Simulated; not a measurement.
# BP (F-43m): Sb_P, q = −1, part 2 of 2

Wanted: the geometry of Sb_P at charge −1 in BP (F-43m), and the states that it brings. We take a cell of 54 host atoms with 1 P taken out and 1 Sb put in.

Plane-wave PAW DFT, r2SCAN; relaxation and single points of a defect supercell at fixed charge in a uniform background.

So far: Set-up; Relaxation, r2SCAN.

### Step 3. Single point on the relaxed structure

Level of this step: plane-wave PAW DFT, r2SCAN; single point of a charged defect supercell on the structure relaxed with r2SCAN; PAW set soft_1.

This run also reports how far each state near the gap is spread, and the spin density at the nuclei.

qm1_M1.point/input.yaml reads:

```yaml
crystal:
  checkpoint: "../qm1_M1.relax.run"
  host: checkpoint
total_charge: -1
basis:
  ecutwfc: 500
  xc_grid: 2
hamiltonian:
  xc: r2scan
  pseudopotentials: { kind: paw, paw: { folder: soft_1 } }
kpoints:
  mp_grid: { grid: [2, 2, 2], shift: [0.5, 0.5, 0.5] }
magnetization:
  spin_polarized: true
  initial_magnetization: 1
  spin_locking: { lock_magnetization: hard }
scf:
  occupations: { method: fixed }
  max_iter: 80
output:
  forces: true
  eigenvalues: true
  charged_corrections:
    epsilon: 9.31
    static_epsilon: 9.42
    defect_position: [0.25, 0.583333, 0.583333]
  eigenstates: { localisation: true }
  populations: true
  efg: {}
  band_densities: [{ bands: [v1, v1] }, { bands: [c1, c1] }]
  write_density: true
  write_potential: true
  volumetric_format: npy
  elf: true
checkpoint:
  read: "../qm1_M1.relax.run"
  write: "../qm1_M1.point.run"
  compress: false
  write_wavefunctions: false
  write_every: 100000
```

Command:

```sh
$ dft run input.yaml --threads 4 --pin off --max-ram 7536MiB --backend cpu --events-out ev --progress --plain --runs-dir out
```

Numbers of over 12 decimals in the logs are rounded to 6 here.

Log:

```text
[...]
crystal.checkpoint: the structure is that of <dir>, a `relax` run, at its step 5: its result, under r2scan at a charge of -1 e; 54 atoms read, 0 with a starting moment; crystal.structure_sha256 for this input is
Sb: output.efg is read without spin–orbit coupling, which moves field gradients at and beside such atoms by some per cent and up to a factor of two; PAW files take it under magnetization.noncollinear and magnetization.spin_orbit
[...]
Crystal: 54 atoms, lattice volume = 630.129 Å³
Basis set: ecut = 500 eV, 16049 PW (Γ), exchange–correlation on 144×144×144 points (8 copies of the dense FFT grid, shifted against one another)
Bands: 168, of which v1, the nominal top of the filled ones, is band 114 counted from 1 (113 counted from 0)
Symmetry: 1 space group operations
[...]
k-points: 4 of 8 (time reversal used)
[...]
Stability of the state it starts from, as read at its close in the collinear treatment: not read, because the mixer in use, unlike msr1, does not test its closes by its own steps (another_mixer); its run was given moments
Starting moments: Σ|m| = 1 μB on 54 of 54 sites; this step starts from the density that it was given
[...]
SCF iter   1: F=—  HF=-30476.577568 eV  |F-HF|=—  |Δ(HF+E_count)|=         —  Δρ=2.77e-7 (↑2.74e-7 ↓2.77e-7)  dr2=1.94e-9  dr2_τ=7.40e-12  dr2_m=4.79e-12  M=1.000 μB ∫|m|=1.012 μB  β_m=1.20  ethr=2.72e-12  ⟨swp⟩=3.9  Hψ=3185  notcnv=0
[...]
SCF iter   2: F=-30476.577568 eV  HF=-30476.577568 eV  |F-HF|=3.42e-10  |Δ(HF+E_count)|=  2.11e-10  Δρ=2.10e-7 (↑2.10e-7 ↓2.10e-7)  dr2=1.11e-9  dr2_τ=4.27e-12  dr2_m=4.66e-13  M=1.000 μB ∫|m|=1.012 μB  ethr=1.00e-12  ⟨swp⟩=7.0  Hψ=5383  notcnv=0
SCF 1 converged in 2 iterations: F = -30476.577568 eV  dr2 = 1.11e-9
[...]
this state was not tested for a lower state beside it, because the mixer in use, unlike msr1, does not test its closes by its own steps (another_mixer; see scf.mixing.algorithm and scf.lower_state_search)
SCF converged after 2 iterations
Magnetization: 1.0000 μB (114.0000 up, 113.0000 down)
Absolute magnetization: 1.0130 μB (∫|ρ↑−ρ↓|, with the PAW one-centre terms)
[...]
Per-site moments (μB) at R_I (Å): [(0.00578232, 0.808409), (0.00539674, 0.810546), (0.00543635, 0.810732), [... 51 left out ...]
Free energy (F): -30476.577568 eV
[...]
Internal energy: -30476.577568 eV  (E = F + TS)
E sigma→0 (E₀):  -30476.577568 eV
Fermi energy:    11.250729 (↑ 11.264616, ↓ 9.401903) eV
[...]
--- Forces (eV/Å), atoms counted from 1 ---
  atom   1  B      0.00251753    -0.00555081     0.00259484
  atom   2  P     -0.00094117     0.00822135    -0.00339350
  [... 1 atom left out ...]
  atom   4  P     -0.00112913     0.00151860    -0.00340073
  [... 1 atom left out ...]
  atom   6  P      0.00553531    -0.00002315    -0.00141700
  [... 3 atoms left out ...]
  atom  10  Sb     0.00587276     0.00139382     0.00324351
  [... 6 atoms left out ...]
  atom  17  B      0.00044860    -0.00059501    -0.00060028
  [... 4 atoms left out ...]
  atom  22  P     -0.00000318     0.00190580     0.00095466
  [... 3 atoms left out ...]
  atom  26  P      0.00381196     0.00201432    -0.00507800
  [... 1 atom left out ...]
  atom  28  P      0.00020471     0.00571216    -0.00568265
  atom  29  B     -0.00086986    -0.00436830     0.00369294
  [... 3 atoms left out ...]
  atom  33  B     -0.00089102     0.00125396     0.00071934
  [... 1 atom left out ...]
  atom  35  B      0.00192560     0.00133826    -0.00288762
  [... 19 atoms left out ...]
  max |Σ_I F_I| component: 1.96e-3 eV/Å
--- PAW observables at the nuclei: V_zz in 10²¹ V/m², potentials from the cell's mean, atoms counted from 1 ---
  [... 6 lines on atoms farther from the defect left out ...]
  atom   4  P  V_zz =    -0.696717   η = 0.6524   by run symmetry: allowed
            electrostatic potential = -1495.566696 V   contact ρ = 16083.912304 e/Å³   contact ρ_s (e/Å³): all electrons +0.099104, valence +0.098934
  [... 2 lines on atoms farther from the defect left out ...]
  atom   6  P  V_zz =    -0.856591   η = 0.9008   by run symmetry: allowed
[...]
atom  10  Sb V_zz =    +0.856526   η = 0.0416   by run symmetry: allowed
[...]
atom  17  B  V_zz =    +0.042355   η = 0.4251   by run symmetry: allowed
[...]
atom  22  P  V_zz =    -0.861823   η = 0.8941   by run symmetry: allowed
[...]
atom  26  P  V_zz =    -0.854984   η = 0.9026   by run symmetry: allowed
[...]
atom  28  P  V_zz =    -0.638981   η = 0.9810   by run symmetry: allowed
[...]
atom  29  B  V_zz =    +0.044736   η = 0.4109   by run symmetry: allowed
[...]
atom  33  B  V_zz =    +0.040923   η = 0.4571   by run symmetry: allowed
[...]
atom  35  B  V_zz =    +0.074867   η = 0.0285   by run symmetry: allowed
[...]
--- Charged-cell corrections in eV (Makov–Payne, q = -1.000 e, ε = 9.310 of the electrons, 9.420 with the ions) ---
[...]
E_corr1          = +0.260537  (monopole, q²α_M/2εL)
  F Makov-Payne    = n/a  (the rows are of the electrons' constant alone; dft place-levels tells what screens the charge)
[...]
--- Band table (eV; the first three rows and the last of 8) ---
[...]
[... further k-points left out ...]
--- Löwdin populations: 54 sites ---
  site symbol       q [e]    m [muB]
     0      B      3.6553     0.0171
     1      P      4.3153     0.0164
  [... 1 atom left out ...]
     3      P      4.2929     0.0139
  [... 1 atom left out ...]
     5      P      4.2921     0.0123
  [... 3 atoms left out ...]
     9     Sb     13.9386     0.0119
  [... 6 atoms left out ...]
    16      B      3.7775     0.0164
  [... 4 atoms left out ...]
    21      P      4.2922     0.0124
  [... 3 atoms left out ...]
    25      P      4.2922     0.0121
  [... 1 atom left out ...]
    27      P      4.2937     0.0148
    28      B      3.7775     0.0162
  [... 3 atoms left out ...]
    32      B      3.7777     0.0166
  [... 1 atom left out ...]
    34      B      3.7790     0.0209
  [... 19 atoms left out ...]
  spilling = 0.008533 (of n_electrons = 227.000000)
--- Band densities, each state counted as filled ---
  window                                       electrons  max residual (eV)  cut levels
  bands: [v1, v1]                    1.000000 + 1.000000             8.3e-6           0
  bands: [c1, c1]                    1.000000 + 1.000000             1.6e-4           0
```

The job ended after 70 s (4 threads of Arm Neoverse V1, shared host; peak memory 3.1 GiB; 4.4 min of CPU time).

States next to the filling edge at the first k-point, on the run's own zero (eigenstates.tsv). The participation number counts the atoms that a state is spread over, of 54; bands count from 0.

```tsv
spin	band	energy (eV)	occupation	participation	largest share on	share
down	107	8.101	1.00	42.2	B15	0.05
down	108	8.508	1.00	35.2	B33	0.08
down	109	8.510	1.00	35.3	B29	0.07
down	110	8.663	1.00	37.8	B35	0.07
down	111	9.400	1.00	43.3	B33	0.06
down	112	9.402	1.00	43.4	B29	0.05
down	113	11.332	0.00	53.6	P36	0.02
down	114	11.339	0.00	53.0	P36	0.02
down	115	11.340	0.00	53.0	P36	0.02
down	116	11.668	0.00	50.7	P34	0.03
down	117	11.669	0.00	50.7	P30	0.03
up	108	8.494	1.00	35.4	B33	0.08
up	109	8.495	1.00	35.4	B29	0.07
up	110	8.638	1.00	37.8	B35	0.07
up	111	9.386	1.00	43.4	B33	0.06
up	112	9.387	1.00	43.4	B29	0.05
up	113	11.265	1.00	53.5	P36	0.02
up	114	11.294	0.00	52.9	P36	0.03
up	115	11.295	0.00	53.0	P36	0.03
up	116	11.624	0.00	50.4	P34	0.03
up	117	11.625	0.00	50.5	P30	0.03
up	118	11.678	0.00	48.6	B9	0.03
```

Löwdin populations of the atoms near the centre, and their excess over far atoms of the same element, which can also hold differences between inequivalent host sites (the log counts sites from 0):

```tsv
atom	distance from the centre (Å)	electrons	excess
Sb10	0.00	13.939	-
B29	2.14	3.777	0.118
B33	2.15	3.778	0.118
B35	2.15	3.779	0.119
B17	2.15	3.778	0.118
P22	3.23	4.292	-0.021
P4	3.23	4.293	-0.021
P28	3.23	4.294	-0.020
```

The atoms' spheres hold 0.28 of the 1 μB, none over 0.01 μB.

Isotropic hyperfine couplings from the contact spin densities (Fermi contact term with core polarisation, no dipolar part), the largest:

```tsv
atom	isotope	distance from the centre (Å)	contact spin density (e/Å³)	A (MHz)
Sb10	121Sb	0.00	0.923	147.3
P38	31P	5.55	0.300	80.6
P36	31P	5.55	0.223	59.8
P16	31P	3.24	0.165	44.2
P24	31P	4.54	0.164	44.0
P44	31P	5.55	0.161	43.2
P42	31P	4.54	0.155	41.5
P34	31P	5.55	0.154	41.4
P28	31P	3.23	0.153	40.9
P54	31P	4.54	0.153	40.9
```

Spin density in the ac plane at fractional y = 0.583, through the centre, with atoms of P and Sb within 0.45 Å of it.

Ten even steps from '_' (0.02 × 1e-3 e/Å³) to '@' (6.26 × 1e-3 e/Å³), each cell a mean:
```
________..----..____........::::..................____
....__..::--..____......::----..__::::......::::______
==--::::++%%**..........::++%%++..::--::..::--++--..--
====--::==**##==....::::::==**##--::----::::::==--..::
::----::::----::__..::::::::----::..------::::::::..__
..::::........____..------::::......--====::::......__
........________..::::--::::::..__..::====--::::....__
______________....::::..........__....::::::::::::..__
__________..____......____......__......______....____
____....::..____________::====..__::::..__..::--..____
--::::--==::____..____..::++@@**..--++--::::++%%**....
--==========::....____..::==****::::++++----==####::__
::==++======--..______..::::----..__--++==----====::__
..==++++==--::..____..::::--::::____::====--::::::..__
__--======--::______..::::----::____..--==--::::..____
____..::::--::______......--==--____..::::........____
__________....______..____..::::______....____________
____..::----..__............::..__..........----..____
....::--**@@**....::::..::--==--__::----::::++%%++..__
..::::--++####::__::::::::::====::..----::::--****::__
..::----------..__..::::::::::::....::::::::::----..__
::--======--..____::==----::::......::::::::::::....__
::--==++++==::____::======----......------::----::....
....::::==**==::....::------==--....::--::..::--::..__
```
Columns run along a (9.6 Å), rows up along c (9.6 Å). Atoms in or near the plane, at fractional coordinates: P at (0.25, 0.25), Sb at (0.25, 0.58), P at (0.25, 0.92), P at (0.59, 0.25), P at (0.59, 0.58), P at (0.58, 0.92), P at (0.92, 0.25), P at (0.91, 0.58), P at (0.91, 0.92).

ELF of down spins in the ac plane at fractional y = 0.583, through the centre, with atoms of P and Sb within 0.45 Å of it. It is the smooth field of the valence electrons, not physical close to the nuclei.

Values, 13 rows by 16 columns, each cell a mean:
```
0.76 0.65 0.85 0.30 0.42 0.81 0.62 0.82 0.54 0.26 0.78 0.67 0.74 0.74 0.15 0.66
0.61 0.31 0.41 0.44 0.32 0.57 0.42 0.32 0.50 0.30 0.48 0.55 0.27 0.47 0.36 0.38
0.70 0.25 0.10 0.33 0.74 0.83 0.50 0.11 0.21 0.68 0.86 0.63 0.15 0.14 0.58 0.84
0.55 0.59 0.40 0.38 0.58 0.60 0.54 0.59 0.45 0.59 0.63 0.54 0.57 0.45 0.59 0.63
0.67 0.69 0.40 0.14 0.27 0.62 0.63 0.83 0.61 0.47 0.84 0.63 0.81 0.75 0.38 0.81
0.63 0.40 0.39 0.14 0.05 0.27 0.45 0.48 0.51 0.11 0.44 0.63 0.46 0.64 0.15 0.27
0.71 0.23 0.15 0.34 0.33 0.38 0.37 0.12 0.30 0.71 0.82 0.59 0.14 0.20 0.60 0.82
0.66 0.47 0.28 0.32 0.59 0.69 0.56 0.30 0.27 0.54 0.69 0.61 0.40 0.27 0.44 0.68
0.58 0.71 0.82 0.54 0.75 0.66 0.56 0.79 0.61 0.70 0.77 0.55 0.80 0.74 0.57 0.82
0.75 0.55 0.77 0.27 0.22 0.75 0.61 0.73 0.55 0.09 0.61 0.67 0.61 0.73 0.08 0.41
0.64 0.25 0.24 0.51 0.55 0.64 0.41 0.21 0.43 0.51 0.62 0.55 0.17 0.34 0.54 0.60
0.75 0.36 0.14 0.32 0.71 0.80 0.50 0.17 0.19 0.57 0.81 0.67 0.26 0.15 0.44 0.77
0.51 0.67 0.70 0.59 0.75 0.58 0.57 0.73 0.58 0.70 0.66 0.51 0.74 0.65 0.63 0.73
```
Columns run along a (9.6 Å), rows up along c (9.6 Å). Atoms in or near the plane, at fractional coordinates: P at (0.25, 0.25), Sb at (0.25, 0.58), P at (0.25, 0.92), P at (0.59, 0.25), P at (0.59, 0.58), P at (0.58, 0.92), P at (0.92, 0.25), P at (0.91, 0.58), P at (0.91, 0.92).

Valence density in the ac plane at fractional y = 0.583, through the centre, with atoms of P and Sb within 0.45 Å of it. It is the smooth field of the valence electrons, not physical close to the nuclei.

Ten steps, logarithmic in the rise over the least value, from '0' (0 e/Å³) to '9' (13 e/Å³), each cell a mean:
```
323343234333343334333343334
322233113322233123322233123
321123223321123223321123223
320002334320002333320012343
320000233321000233321001233
321101123322100123321001123
322222222332222223332222223
333345543333333333333333333
322357875322343234333343334
322248997422233113322333123
321136898521123223321123223
320013576521002333320012333
320001234321000233321001233
321000123321000123321000123
332211222322211223332222223
333333333333333333333333333
333343334333343334333343334
322233123322333123322233123
321123223321123213321123223
320002333320012334320002334
321001234321000234321000233
321000123321000123321000123
332222223332221223332222223
333333333333333333333333333
```
Columns run along a (9.6 Å), rows up along c (9.6 Å). Atoms in or near the plane, at fractional coordinates: P at (0.25, 0.25), Sb at (0.25, 0.58), P at (0.25, 0.92), P at (0.59, 0.25), P at (0.59, 0.58), P at (0.58, 0.92), P at (0.92, 0.25), P at (0.91, 0.58), P at (0.91, 0.92).

From the caveats of place-levels on the r2SCAN run of this state at a 2×2×2 shifted mesh, each cut to its opening words:

- charge −1 (1 μB): it parts from the run at its places by a charge that spreads by about 3.5 Å along one vector (1.4 Å or more is wide), by its potential at epsilon 9.31, taken [...]
- charge −1 (1 μB): a band-filling correction moves a carrier to the host's band edge, which changes its energy by -0.390 eV
- charge −1 (1 μB): its alignment with the host at atomic sites is doubtful: the mean over the far sites moves by +0.1332 eV from their farther parts to their nearer, more than [...]
- charge −1 (1 μB): flagged: stability check not made

### Step 4. What came out

```
charge                                                                 : −1
total moment                                                           : 1.00 μB, locked in the input
energy gained in the first finished relaxation of this state as set up : 3.12 eV, from the randomly displaced start
largest displacement from the ideal sites                              : 0.18 Å
neighbours of Sb10                                                     : B 2.15, B 2.15, B 2.15, B 2.15, P 3.23, P 3.23, P 3.23, P 3.24, P 3.24, P 3.24, P 3.24, P 3.24, P 3.24, P 3.24 Å
move of Sb10 off its site                                              : 0.00 Å
states at the filling edge                                             : highest filled above lowest empty
```

**Reading.** At charge −1 the cell relaxes by 3.12 eV from its start (a figure that depends in part on that start) in its first finished relaxation; after the last one (r2SCAN) atoms stand up to 0.18 Å from the ideal sites. place-levels (r2SCAN) holds charge −1 at 1 μB, and puts (0/−1) at 1.44 eV (with band filling) above the valence top, with a gap of 1.41 eV. The energy fell by 3.116 eV from the randomly displaced start; against the sites as typed, B29 ends farthest off, by 0.18 Å, once the mean shift is taken out. Against a neutral run at the same places, place-levels reads the difference in charge as wide (3.46 Å where it is widest against the cell, wide from 1.36 Å); the carrier so read can be that of either run. Under r2SCAN at a 2×2×2 shifted mesh, the highest filled level lies above the lowest empty one, over k-points or spin channels, which fixed occupations don't describe. Under r2SCAN at a 2×2×2 shifted mesh, the place-levels run that reads this state adds a band-filling term of -0.39 eV, which it does where it finds carriers beyond a band edge of the host. Under r2SCAN the spin or a carrier reads as spread out; as far as it is, those hyperfine couplings shrink as the cell grows and aren't those of a centre alone. What this leaves open: r2SCAN makes the gap too small and tends to spread out bound carriers; spin–orbit coupling, which can matter with heavy atoms, is left out.

[Logs are printed without paths, hosts, clocks, repeated set-up lines and the standing remarks that a program may print on its own settings, such as how far it seeks lower states.]

[Hosts, paths, dates, database ids (printed as entryN), source tags and the programs' standing remarks are cut or masked in the printed files.]

[A defect's name tells the site on which it was built; relaxed atoms can leave that site.]

[For some hosts the program warned that the k-mesh of the response run may be too coarse for force constants and the static dielectric constant; such warnings are not shown here.]
